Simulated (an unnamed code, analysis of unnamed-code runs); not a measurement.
# A hop of Na in LaBr3 (P6_3/m), charge +1, part 2 of 4

Wanted: path and barrier of a jump of Na in LaBr3 (P6_3/m) at charge +1. The case: Na_i hop between interstitial places, in a cell of 72 host atoms with 1 Na put in.

unnamed code; plane-wave PAW DFT, PBEsol; nudged elastic band between two relaxed defect structures at fixed charge in a uniform background.

So far: The starting structure; Relaxation of the start point, charge +1.

### 3. Relaxation of the end point, charge +1

Level of this step: plane-wave PAW DFT, PBEsol; relaxation of all atoms of a defect supercell at fixed charge in a uniform background (unnamed code).

The end point is relaxed in the same cell and settings, so that the two energies compare. Atoms more than 3.2 Å from the middle of the hop start where the first relaxation left them, the nearer ones on or close to their ideal places, with small random displacements.

qp1.end/input.yaml reads:

```yaml
crystal:
  lattice:
    - [11.9114944, 6.87710455, 0.0]
    - [-11.91149445, 6.87710447, 0.0]
    - [0.0, 0.0, 13.31769232]
  atoms:
    - { symbol: La, position: [0.00051708, 0.33307433, 0.24959621] }
    - { symbol: La, position: [0.3325245, -0.00053465, 0.24957101] }
[... 30 atom lines left out ...]
    - { symbol: Br, position: [0.77131781, 0.92732642, 0.58365736] }
[... 6 atom lines left out ...]
    - { symbol: Br, position: [0.15606168, 0.22890744, 0.58364743] }
[... 2 atom lines left out ...]
    - { symbol: Br, position: [0.07266338, 0.84399554, 0.58372973] }
[... 8 atom lines left out ...]
    - { symbol: La, position: [0.00122498, 0.66393125, 0.75145676] }
[... 1 atom line left out ...]
    - { symbol: La, position: [0.66265059, -0.00109678, 0.75138226] }
[... 2 atom lines left out ...]
    - { symbol: Br, position: [0.77095423, 0.92836339, 0.91557446] }
[... 2 atom lines left out ...]
    - { symbol: Br, position: [0.84254837, 0.77127774, 0.75] }
    - { symbol: Br, position: [0.22872226, 0.07127063, 0.75] }
[... 2 atom lines left out ...]
    - { symbol: Br, position: [0.15737601, 0.22914344, 0.91552427] }
[... 2 atom lines left out ...]
    - { symbol: Br, position: [0.07181253, 0.84257344, 0.9156785] }
[... 4 atom lines left out ...]
    - { symbol: Br, position: [0.92872937, 0.15745163, 0.75] }
    - { symbol: Na, position: [0.0, 0.0, 0.8333] }
total_charge: 1
basis:
  ecutwfc: 420
  xc_grid: 2
hamiltonian:
  xc: pbesol
kpoints:
  mp_grid: { grid: [1, 1, 1], shift: [0.25, 0.25, 0.25] }
scf:
  occupations: { method: fixed }
  max_iter: 120
output:
  forces: true
relax:
  f_tol: 0.02
  max_steps: 70
  random_displacement: { amplitude: 0.01, seed: 8165 }
```

On the command line:

```console
dft run input.yaml --threads 4 --pin off --max-ram 14131MiB --backend cpu --events-out ev --progress --plain --runs-dir out
```

Numbers of over 12 decimals in the logs are rounded to 6 here.

The log of the run:

```text
[...]
Crystal: 73 atoms, lattice volume = 2181.880 Å³
Basis set: ecut = 420 eV, 42573 PW (Γ), exchange–correlation on 192×192×180 points (8 copies of the dense FFT grid, shifted against one another)
Bands: 365, of which v1, the nominal top of the filled ones, is band 292 counted from 1 (291 counted from 0)
Symmetry: 1 space group operations
k-points: 1
[...]
SCF iter   1: F=—  HF=-260303.247308 eV  |F-HF|=—  |Δ(HF+E_count)|=         —  Δρ=3.65e-3  dr2=4.65e-1  ethr=1.77e-3  ⟨swp⟩=7.0  Hψ=1502  notcnv=0  defer=45
[...]
SCF iter   6: F=-260303.246428 eV  HF=-260303.246422 eV  |F-HF|=6.18e-6  |Δ(HF+E_count)|=   3.33e-5  Δρ=9.69e-6  dr2=3.36e-6  ethr=1.71e-9  ⟨swp⟩=4.0  Hψ=1226  notcnv=0
SCF 1 converged in 6 iterations: F = -260303.246428 eV  dr2 = 3.36e-6
[...]
max |Σ_I F_I| component: 1.28e-4 eV/Å
--- Relaxed structure (4 steps of the walk, 3 accepted, 0 SCFs on fresh bases) ---
  F+E_penalty+E_count = -260303.35391710 eV   max|allowed force component| = 3.924e-3 eV/Å
  atoms:
    - { symbol: La, position: [0.000305, 0.333184, 0.250323] }
    - { symbol: La, position: [0.332896, -0.000170, 0.250327] }
[...]
- { symbol: Br, position: [0.770848, 0.928212, 0.584381] }
[...]
- { symbol: Br, position: [0.157320, 0.229327, 0.584345] }
[...]
- { symbol: Br, position: [0.071965, 0.842767, 0.584389] }
[...]
- { symbol: Br, position: [0.771417, 0.927281, 0.916254] }
    [... 2 atoms left out ...]
    - { symbol: Br, position: [0.844246, 0.771429, 0.750391] }
    - { symbol: Br, position: [0.228642, 0.072885, 0.750367] }
    [... 2 atoms left out ...]
    - { symbol: Br, position: [0.155767, 0.228686, 0.916267] }
    [... 2 atoms left out ...]
    - { symbol: Br, position: [0.072882, 0.844289, 0.916291] }
    [... 4 atoms left out ...]
    - { symbol: Br, position: [0.927161, 0.155912, 0.750414] }
    - { symbol: Na, position: [1.9068436998907602e-5, 0.000119, 0.832911] }
[key lines of the parts left out:]
SCF converged after 6 iterations
Free energy (F): -260303.353917 eV
Fermi energy:    4.763886 eV
```

It took 2.2 min on 4 threads of Arm Neoverse V2, shared host; peak memory 3.9 GiB; 8.4 min of CPU time.

The steps of the relaxation:

| step | energy less that of the first step (eV) | largest force component (eV/Å) |
| --- | --- | --- |
| 1 | 0.0000 | 0.4360 |
| 2 | 0.0034 | 0.5808 |
| 3 | -0.1060 | 0.0248 |
| 4 | -0.1075 | 0.0039 |

Relaxation step 2 was tried and not accepted.

The atoms that moved most (Å, from the sites as typed, ahead of the random displacement):

| atom | dx | dy | dz | length |
| --- | --- | --- | --- | --- |
| La51 | 0.034 | -0.038 | -0.007 | 0.052 |
| La49 | -0.049 | -0.012 | -0.006 | 0.051 |
| La50 | 0.013 | 0.048 | -0.006 | 0.050 |
| La25 | 0.048 | 0.008 | -0.008 | 0.049 |
| La26 | -0.016 | -0.044 | -0.007 | 0.047 |
| La27 | -0.031 | 0.034 | -0.009 | 0.047 |
| La52 | 0.003 | 0.001 | -0.037 | 0.037 |
| La54 | 0.001 | -0.003 | -0.037 | 0.037 |

Neighbours of Na73 at the end:

| atom | distance (Å) |
| --- | --- |
| Br72 | 2.992 |
| Br61 | 2.992 |
| Br60 | 2.992 |
| Br64 | 2.995 |
| Br57 | 2.995 |
| Br67 | 2.997 |
| Br33 | 4.330 |
| Br40 | 4.331 |
| Br43 | 4.331 |
| Br24 | 4.339 |
| Br13 | 4.340 |
| Br12 | 4.340 |

This step gave:

| Property | Result |
| --- | --- |
| free energy | -260303.3539 eV |
| r.m.s. move of the farther half of the atoms | 0.01660 Å |
| largest move from the ideal geometry of this structure, a common shift of the far atoms taken out | 0.05431 Å |

The relaxation gained 0.107 eV and ended with a largest force component of 0.0039 eV/Å. The end lies within 1 meV of the start.

(Continued in part 3 of 4.)

[Logs are printed without paths, hosts, clocks, repeated set-up lines and the standing remarks that a program may print on its own settings, such as how far it seeks lower states.]

[Hosts, paths, dates, database ids (printed as entryN), source tags and the programs' standing remarks are cut or masked in the printed files.]
